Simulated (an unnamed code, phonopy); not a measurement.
# RbCl: zero-point energy against volume, fitted and tested on a withheld row

System: RbCl, 1 Rb and 1 Cl in the cell, space group Pm-3m. From the study “RbCl (Pm-3m): phonons against volume”.

Method: DFT LDA, scalar-relativistic, plane waves, PAW (unnamed code). Settings shared by all rows: cutoff 420 eV.

Results; the value marked ? is withheld:

```
volume (Å³/atom)  zero-point energy (meV/atom)
          26.292                        20.317
          26.699                        19.701
          27.106                        19.101
          27.512                        18.516
          27.919                             ?
          28.461                        17.204
```

**Question.** What zero-point energy should the row at volume = 27.919 Å³/atom hold? Fit a suitable law to the other rows.

**Law.** The zero-point energy is half the sum of ħω, so with a mean Grüneisen parameter its logarithm is a straight line in u = ln(V/27.512). In symbols, ln E_zp = c0 + c1 u, with zero-point energy in meV/atom.

**Fit.** Least squares on 5 rows: the means are -0.0112618 for u and 2.94112 for ln E_zp; the sums about the means are Sxx = 0.00369402 and Sxy = -0.00776333. So c1 = Sxy/Sxx = -2.10159 and c0 = 2.94112 − c1 × (-0.0112618) = 2.91745.

```
volume (Å³/atom)          u  ln E_zp  computed      fit  computed − fit
          26.292  -0.045358   3.0115    20.317  20.3438         -0.0268
          26.699  -0.029996   2.9807    19.701  19.6975          0.0035
          27.106  -0.014867   2.9497    19.101  19.0810          0.0200
          27.512          0   2.9186    18.516  18.4941          0.0219
          28.461   0.033912   2.8451    17.204  17.2219         -0.0179
```

The slope gives a mean γ = −c1 = 2.1, weighted by frequency.

**Prediction.** At volume = 27.919 Å³/atom, u = 0.014685, the fit gives ln E_zp = 2.8866, so the law predicts 17.9320 meV/atom. The computed value is 17.945 meV/atom, 0.0130 above the prediction (0.1 % of it). The row lies between fitted rows, so this is an interpolation.

Measured cost of this study's runs, whether or not they are used above (unnamed code, LDA, RbCl, 2 atoms, cutoff 420 eV), all on 2 threads of AMD EPYC 9R45 (Zen 5), shared host:

| run | k-mesh | q-mesh | runs | wall time |
| --- | --- | --- | --- | --- |
| SCF | 4×4×4 | – | 1 | 0.31 s |
| cell relaxation | 6×6×6 | – | 2 | 2.2 to 2.5 s each |
| cell relaxation | 8×8×8 | – | 1 | 2.1 s |
| DFPT phonons | 8×8×8 | 4×4×4 | 6 | 1.7 to 2.1 min each |
| SCF | 8×8×8 | – | 5 | 0.74 to 1.2 s each |

[Logs are printed without paths, hosts, clocks, repeated set-up lines and the standing remarks that a program may print on its own settings, such as how far it seeks lower states.]

[Hosts, paths, dates, database ids (printed as entryN), source tags and the programs' standing remarks are cut or masked in the printed files.]

[A step with changed settings may run another functional than the one named; its input shows which.]
